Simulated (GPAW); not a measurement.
# Angle-resolved view of bilayer T-TiS2, part 4 of 4

Aim: the bands that angle-resolved photoemission would see on bilayer T-TiS2, and the vacuum level.

GPAW 26.7.0; DFT, PBE, PAW datasets of GPAW, plane waves, scalar-relativistic.

So far. Step 2 (The crystal that the slab is cut from): The DOS rests on a finite mesh, so a small value at the Fermi level is uncertain.

### 4. Layer-resolved bands, DOS and potential (continued)

The DOS has structure finer than the step of the table below, so its rows give means over 0.5 eV, whole bins alone (the curve runs from -14.8 to 2.5 eV). Peaks (eV: height): -12.00: 13.7, -4.10: 12.2, -2.70: 15.0, -1.80: 7.65, -1.40: 6.52, 0.70: 6.30, 1.50: 13.7.

The DOS by E, zero at the Fermi level; means over each step:

E (eV), DOS (states/eV/cell) and a bar:
```
    -14.5        0.0 
    -14.0        0.0 
    -13.5        0.8 ##
    -13.0        1.5 ####
    -12.5        3.4 ##########
    -12.0        9.9 ############################
    -11.5        0.4 #
    -11.0        0.0 
    -10.5        0.0 
    -10.0        0.0 
     -9.5        0.0 
     -9.0        0.0 
     -8.5        0.0 
     -8.0        0.0 
     -7.5        0.0 
     -7.0        0.0 
     -6.5        0.0 
     -6.0        0.0 
     -5.5        0.1 
     -5.0        1.8 #####
     -4.5        4.0 ###########
     -4.0        8.0 #######################
     -3.5        3.3 #########
     -3.0        8.2 #######################
     -2.5        8.2 #######################
     -2.0        4.8 ##############
     -1.5        5.4 ###############
     -1.0        3.2 #########
     -0.5        0.8 ##
      0.0        1.2 ###
      0.5        4.7 #############
      1.0        4.1 ############
      1.5       10.6 ##############################
      2.0        3.6 ##########
```

Electrostatic potential energy averaged over the atom's compensation charge by atom:

```tsv
atom	electrostatic potential energy averaged over the atom's compensation charge (eV)
S1	-187
Ti2	-81
S3	-187
S4	-187
Ti5	-81
S6	-187
```

States with weight above 0.08 nearest the zero at K of the zone, within the window kept, -5.2 to 2.8 eV (levels that the program groups as degenerate share a row):

```tsv
E (eV)	weight, total	weight, top	weight, middle
-4.07	1.00	0.28	0.32
-4.02	1.00	0.30	0.28
-2.72	1.00	0.28	0.34
-2.63	1.00	0.26	0.36
-2.46	2.00	0.63	0.64
-2.40	2.00	0.72	0.47
1.13	1.00	0.43	0.04
1.13	1.00	0.43	0.04
1.55	2.00	0.82	0.26
1.61	2.00	0.84	0.22
```

States with weight above 0.08 nearest the zero at Γ of the zone, within the window kept, -5.2 to 2.8 eV (levels that the program groups as degenerate share a row):

```tsv
E (eV)	weight, total	weight, top	weight, middle
-4.47	1.00	0.37	0.23
-2.75	2.00	0.72	0.34
-2.74	2.00	0.72	0.34
-1.73	1.00	0.31	0.28
-1.17	1.00	0.32	0.26
0.00	2.00	0.55	0.67
0.01	2.00	0.55	0.67
0.44	4.00	1.74	0.20
0.97	1.00	0.35	0.17
1.17	1.00	0.32	0.22
```

States with weight above 0.08 nearest the zero at M of the zone, within the window kept, -5.2 to 2.8 eV (levels that the program groups as degenerate share a row):

```tsv
E (eV)	weight, total	weight, top	weight, middle
-2.71	1.00	0.33	0.22
-2.08	1.00	0.33	0.28
-1.84	1.00	0.31	0.31
-1.41	1.00	0.29	0.30
-1.38	1.00	0.29	0.30
0.00	1.00	0.38	0.16
0.07	1.00	0.35	0.20
1.48	2.00	0.96	0.02
1.86	1.00	0.45	0.04
1.87	1.00	0.45	0.04
```

The largest force component on a free atom is 0.035 eV/Å, a little over the usual target of 0.03 eV/Å.

### 5. Other settings

This step: DFT, PBE, PAW datasets of GPAW, plane waves, scalar-relativistic; changed: PW cutoff = 350 (GPAW 26.7.0).

Other settings are tried.

Input file run.py:

```python
import json
import numpy as np
from ase import Atoms
from ase.parallel import paropen
from gpaw import GPAW, PW, FermiDirac, Mixer, MixerDif, setup_paths

atoms = Atoms(['S', 'Ti', 'S', 'S', 'Ti', 'S'],
              cell=[[3.405645, -0.0, 0.0], [-1.702823, 2.949376, 0.0], [0.0, 0.0, 23.5425]],
              scaled_positions=[[0.333334, 0.666671, 0.698569], [-3e-06, -5e-06, 0.637881], [0.66667, 0.333335, 0.577161], [0.33333, 0.666665, 0.422839], [3e-06, 5e-06, 0.362119], [0.666666, 0.333329, 0.301431]],
              pbc=(True, True, True))
params = dict(mode=PW(350),
              xc='PBE',
              kpts={'size': (12, 12, 1), 'gamma': True},
              occupations=FermiDirac(0.02),
              nbands=-9,
              maxiter=200,
              txt='gs.txt',
              mixer=Mixer(0.05, 8, 80))
atoms.calc = calc = GPAW(**params)
atoms.get_potential_energy()
ef = calc.get_fermi_level()
nk, ns = len(calc.get_ibz_k_points()), calc.get_number_of_spins()
out = dict(free=atoms.get_potential_energy(force_consistent=True), ef=ef, nel=calc.get_number_of_electrons(), cell=atoms.cell[:], frac=atoms.get_scaled_positions(wrap=False),
           eig=[[calc.get_eigenvalues(k, s) for k in range(nk)] for s in range(ns)], forces=atoms.get_forces(apply_constraint=False))
out['v'] = calc.get_electrostatic_potential().mean(axis=(0, 1))
dos = calc.dos(shift_fermi_level=False)
e = ef + np.arange(-30, 12, 0.05)
out['e'], out['dos'] = e - ef, dos.raw_dos(e, width=0.12)
with paropen('out.json', 'w') as f:
    json.dump(out, f, default=lambda a: a.tolist())
```

On the command line:

```sh
OMP_NUM_THREADS=1 mpirun -n 4 gpaw python run.py > run.log
```

Numbers of over 12 decimals in the logs are rounded to 6 here.

What it wrote:

```text
__  _  _
 | _ |_)|_||  |
 |__||  | ||/\| - 26.7.0

units:  Angstrom and eV
cores:  4
OpenMP: True

Versions:

Paths:

Git-hashes:

OMP_NUM_THREADS: 1

Environment variables:
  GPAW_CPUPY:          False
  GPAW_DEBUG:          False
  GPAW_MPI_BACKEND:    cgpaw
  GPAW_MPI_OPTIONS:    None
  GPAW_NO_C_EXTENSION: False
  GPAW_NO_GPU_MPI:     False
  GPAW_TRACE:          False
  GPAW_USE_GPUS:       False

Input parameters:
  mode=PW(ecut=350.0),
  kpts=MonkhorstPack(size=(12, 12, 1), gamma=True),
  maxiter=200,
  mixer=Pulay(name='pulay', nmaxold=8, beta=0.05, weight=80, sigma=0.015, g_ss=None),
  nbands=-9,
  occupations=Occupations(name='fermi-dirac', width=0.02, fixmagmom=False),
  xc=XC(name='PBE')

Diagonalizing LCAO Hamiltonian
Converting LCAO to pw mode

         S

       Ti
            S

         S

       Ti
            S

Atoms  # Å, Bohr magnetons
|   | symbol |         x |         y |         z |    initial magnetic moments |
|---|--------|-----------|-----------|-----------|-----------------------------|
| 0 |      S | -0.000005 |  1.966263 | 16.446061 | ( 0.0000,  0.0000,  0.0000) |
| 1 |     Ti | -0.000002 | -0.000015 | 15.017313 | ( 0.0000,  0.0000,  0.0000) |
| 2 |      S |  1.702831 |  0.983130 | 13.587813 | ( 0.0000,  0.0000,  0.0000) |
| 3 |      S | -0.000009 |  1.966246 |  9.954687 | ( 0.0000,  0.0000,  0.0000) |
| 4 |     Ti |  0.000002 |  0.000015 |  8.525187 | ( 0.0000,  0.0000,  0.0000) |
| 5 |      S |  1.702827 |  0.983113 |  7.096439 | ( 0.0000,  0.0000,  0.0000) |

Unit cell  # Å
| periodic |         x |         y |         z |   lengths |     angles |
|----------|-----------|-----------|-----------|-----------|------------|
|      yes |  3.405645 | -0.000000 |  0.000000 |  3.405645 |  90.000000 |
|      yes | -1.702823 |  2.949376 |  0.000000 |  3.405646 |  90.000000 |
|      yes |  0.000000 |  0.000000 | 23.542500 | 23.542500 | 120.000000 |

Number of symmetries: 2
Symmetry operations  # r_c * U_cc + t_c -> r_c
|   | kind |            matrix            |
|---|------|------------------------------|
| 0 |  E   |  1, 0, 0,  0, 1, 0,  0, 0, 1 |
| 1 |  i   | -1, 0, 0,  0,-1, 0,  0, 0,-1 |

BZ-sampling:
  Number of BZ points: 144
  Number of IBZ points: 74

  Monkhorst-Pack size: [12, 12, 1]
  Monkhorst-Pack shift: [0.041667, 0.041667, 0.0]

K-points  # in reciprocal-cell coordinates
|     |                                coordinates |     weight |
|-----|--------------------------------------------|------------|
|   0 | ( -0.00000000,  -0.00000000,   0.00000000) | 0.00694444 |
|   1 | ( -0.00000000,   0.08333333,   0.00000000) | 0.01388889 |
|   2 | ( -0.00000000,   0.16666667,   0.00000000) | 0.01388889 |
|   3 | ( -0.00000000,   0.25000000,   0.00000000) | 0.01388889 |
|   4 | ( -0.00000000,   0.33333333,   0.00000000) | 0.01388889 |
|   5 | ( -0.00000000,   0.41666667,   0.00000000) | 0.01388889 |
|   6 | ( -0.00000000,   0.50000000,   0.00000000) | 0.00694444 |
|   7 | (  0.08333333,  -0.41666667,   0.00000000) | 0.01388889 |
|   8 | (  0.08333333,  -0.33333333,   0.00000000) | 0.01388889 |
|   9 | (  0.08333333,  -0.25000000,   0.00000000) | 0.01388889 |
| ... |                                            |            |
|  73 | (  0.50000000,   0.50000000,   0.00000000) | 0.00694444 |

Plane wave coefficients: 3539
Cutoff: 350.0 eV

Spin-components: 1 (collinear spins)
Bands:           33
Projectors:      32
Spin-degeneracy: 2
Datatype:        complex128

  Storage: CPU
  Wave functions: 136_869_216 bytes (34_217_304 per core)
  Projectors: 107_836_352 bytes (26_959_088 per core)

Parallelization:
  kpt:    4
  domain: 1
  band:   1

Density:
  Valence electrons: 48.0
  Components: 1
  Grid points: [ 15  15 105]
  Charge: 0.0  # |e|

Potential:
  Grid points: [ 15  15 105]

species:
  S:
    name:    Sulfur
    Z:       16.0
    valence: 6
    core:    10
    charge:  0.0  # [|e|]
    file:    S.PBE.gz
    compensation charges:
      type: gauss
      rc: 0.24  # [Å]
      lmax: 2
    cutoffs:
      filter: 1.77  # [Å]
      core: 1.66  # [Å]
    projectors
    | kind |    occ | energy [eV] | rcut [Å] |
    |------|--------|-------------|----------|
    |   3s |  2.000 |     -17.254 |    0.974 |
    |   3p |  4.000 |      -7.008 |    0.979 |
    |    s |        |       9.957 |    0.974 |
    |    p |        |      20.203 |    0.979 |
    |    d |        |       0.000 |    0.900 |

    Using partial waves for S as LCAO basis

  Ti:
    name:    Titanium
    Z:       22.0
    valence: 12
    core:    10
    charge:  0.0  # [|e|]
    file:    Ti.PBE.gz
    compensation charges:
      type: gauss
      rc: 0.38  # [Å]
      lmax: 2
    cutoffs:
      filter: 2.23  # [Å]
      core: 1.02  # [Å]
    projectors
    | kind |    occ | energy [eV] | rcut [Å] |
    |------|--------|-------------|----------|
    |   3s |  2.000 |     -62.623 |    1.270 |
    |   4s |  2.000 |      -4.466 |    1.270 |
    |   3p |  6.000 |     -38.862 |    1.058 |
    |   4p |  0.000 |      -1.466 |    1.058 |
    |   3d |  2.000 |      -4.258 |    1.058 |
    |    d |        |      22.953 |    1.058 |

    Using partial waves for Ti as LCAO basis

Reference energy: -89878.508154  # eV

eigensolver:
  PPCG
  Converge bands: occupied
  niter=2

density mixing:
  Pulay-Mixer
  Linear mixing parameters: 0.05
  Old densities: 8
  Fourier metric: weight=80, sigma=0.015

occupation numbers:
  Fermi-Dirac:
    width: 0.0200  # eV

poisson solver:
  ecut: 2800.0  # eV

xc functional:
  name: PBE with 2 nearest neighbor stencil

Initialization done in: 2.546 s

convergence criteria:
- Maximum [total energy] change in last 3 cyles: 0.0005 eV / valence electron
- Maximum integral of absolute [dens]ity change: 0.0001 electrons / valence electron
- Maximum integral of absolute [eigenst]ate change: 4e-08 eV^2 / valence electron
maximum number of iterations: 200

SCF iterations
|iter     |     time |      energy | eigst |  dens |
|---------|----------|-------------|-------|-------|
|iter:   1|       0s |  -38.848800 | +0.10 |       |
|iter:   2|       2s |  -38.314510 | -1.48 | -1.02 |
|iter:   3|       5s |  -37.374389 | -1.06 | -1.10 |
|iter:   4|       7s |  -37.270631 | -2.06 | -1.34 |
|iter:   5|      10s |  -37.163651 | -1.42 | -1.39 |
|iter:   6|      12s |  -37.397497 | -1.45 | -1.63 |
|iter:   7|      15s |  -37.167321 | -1.86 | -1.42 |
|iter:   8|      17s |  -37.155873 | -2.41 | -2.07 |
|iter:   9|      19s |  -37.156469c| -3.62 | -2.65 |
|iter:  10|      21s |  -37.156260c| -4.07 | -2.88 |
|iter:  11|      24s |  -37.156436c| -4.53 | -3.47 |
|iter:  12|      26s |  -37.156262c| -5.06 | -3.04 |
|iter:  13|      29s |  -37.156267c| -5.53 | -3.56 |
|iter:  14|      31s |  -37.156264c| -6.94 | -3.97 |
|iter:  15|      33s |  -37.156266c| -7.38 | -4.24c|
|iter:  16|      36s |  -37.156265c| -7.53c| -4.29c|

Converged in 16 steps
SCF loop duration: 38.696 s (2.418 s/step)
Energy contributions relative to reference atoms: (reference = -89878.508154)

Energy contributions:
  Kinetic:          29.721717
  Coulomb:         -36.461599
  Zero:              1.054314
  External:          0.000000
  Xc:              -31.469698
  Entropy:          -0.001997
  Spinorbit:         0.000000
  ----------------------------
  Free energy:     -37.157263
  Extrapolated:    -37.156265

dipole moment: (0.000001, 0.000001, 0.000009)  # |e|*Ang

Fermi level: -0.108
Eigenvalues  # (at kpt = [-0.000, -0.000, 0.000])
| band index |      eig [eV] | occ [0-2] |
|------------|---------------|-----------|
|          0 |       -57.848 |     2.000 |
|        ... |               |           |
|         14 |        -2.856 |     2.000 |
|         15 |        -2.856 |     2.000 |
|         16 |        -2.853 |     2.000 |
|         17 |        -2.853 |     2.000 |
|         18 |        -1.836 |     2.000 |
|         19 |        -1.277 |     2.000 |
|         20 |        -0.113 |     1.117 |
|         21 |        -0.113 |     1.117 |
|         22 |        -0.098 |     0.743 |
|         23 |        -0.098 |     0.743 |
|         24 |         0.332 |     0.000 |
|         25 |         0.332 |     0.000 |
|         26 |         0.332 |     0.000 |
|         27 |         0.332 |     0.000 |
|         28 |         0.862 |     0.000 |
|         29 |         1.063 |     0.000 |
|        ... |               |           |
|         32 |         3.486 |     0.000 |

No gap
No difference between direct/indirect transitions

Forces  # eV/Ang
|        x |        y |        z |
|----------|----------|----------|
|  0.00004 | -0.00004 | -0.02482 |  # S    0
|  0.00001 |  0.00003 | -0.01448 |  # Ti   1
| -0.00005 |  0.00001 |  0.03963 |  # S    2
|  0.00005 | -0.00001 | -0.03963 |  # S    3
| -0.00001 | -0.00003 |  0.01448 |  # Ti   4
| -0.00004 |  0.00004 |  0.02482 |  # S    5

Force computation time: 0.271  # s
```

The job ended after 44 s (4 MPI ranks of Intel Xeon 6975P-C (Granite Rapids), shared host; 2.9 min of CPU time).

The run finished with changed settings (PW cutoff = 350); it serves as a test.

The two runs compared:

```tsv
quantity	this run	sound run	difference
free energy (eV)	-37.157	-37.385	0.228
Fermi energy (eV)	-0.10829	-0.11009	0.00180
work function, upper face (eV)	5.7662	5.7663	-1.0e-4
work function, lower face (eV)	5.7662	5.7663	-1.0e-4
DOS at the Fermi level (states/eV/cell)	1.176	1.183	-0.00700
```

The two runs differ clearly in the free energy: -37.2 eV against -37.4 eV.

### 6. Results

| Quantity | Value |
| --- | --- |
| work function | 5.77 eV |

In words: The Fermi level of bilayer T-TiS2 lies 5.77 eV below the vacuum. The run has no spin polarisation and ends without a clear gap; magnetic or distorted states weren't searched for. The k-mesh is coarse for a metal, so the DOS at the Fermi level and fine peaks carry mesh artefacts. Small or evenly spaced maxima in the DOS and spectra can be ripples of the k-mesh.

[Logs are printed without paths, hosts, clocks, repeated set-up lines and the standing remarks that a program may print on its own settings, such as how far it seeks lower states.]

[Hosts, paths, dates, database ids (printed as entryN), source tags and the programs' standing remarks are cut or masked in the printed files.]

[Maps of the electrostatic potential energy from the unnamed code leave out the sawtooth potential of an applied field or a dipole correction, so their vacuum need not be flat; work functions include it.]
